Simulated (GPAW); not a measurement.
Records of electronic-structure calculations.

```
! title: Mg2Si (Fm-3m): G0W0 with GPAW, start to end
! method: DFT, PBE, plane waves, PAW (and 1 further level or step)
! program: GPAW 26.7.0
! settings of one run: cutoff 450 eV, GPAW PAW setups 1.2.1 data release, 4×4×4 k-mesh, nbands 277
! cost: 4 runs, 84 s in all on 8 MPI ranks of Intel Xeon Platinum 8488C (Sapphire Rapids), shared host (the runs of this entry)
! notes: The cell and positions come from the Crystallography Open Database and are kept as given unless a step says otherwise. Bands and cutoff are finite, so the gap is not at the basis limit. The miss can reach some tenths of an eV and take either sign; the mesh is an error of its own. The 4×4×4 mesh is coarse for this cell, which bears on the long-range parts of exchange and screening.
! PBE gap: 0.20 eV, indirect
! G0W0 gap on the mesh: 0.60 eV
! GW settings: 4×4×4 mesh, 267 bands, screening to 150 eV, Godby-Needs plasmon pole
! known limits: not at the basis limit; coarse k mesh
CELL_PARAMETERS angstrom
0.00000 3.17500 3.17500
3.17500 0.00000 3.17500
3.17500 3.17500 0.00000
ATOMIC_POSITIONS crystal
Mg 0.25000 0.25000 0.25000
Mg 0.75000 0.75000 0.75000
Si 0.00000 0.00000 0.00000
```

[Paths, hosts, dates, memory and timing lines, banners, echoed tables and standing remarks are left out of the program output.]

[Logs are printed without paths, hosts, clocks, repeated set-up lines and the standing remarks that a program may print on its own settings, such as how far it seeks lower states.]

[Runs of the session that timed out or met a known fault of the program may be left out.]

[Hosts, paths, dates, database ids (printed as entryN), source tags and the programs' standing remarks are cut or masked in the printed files.]
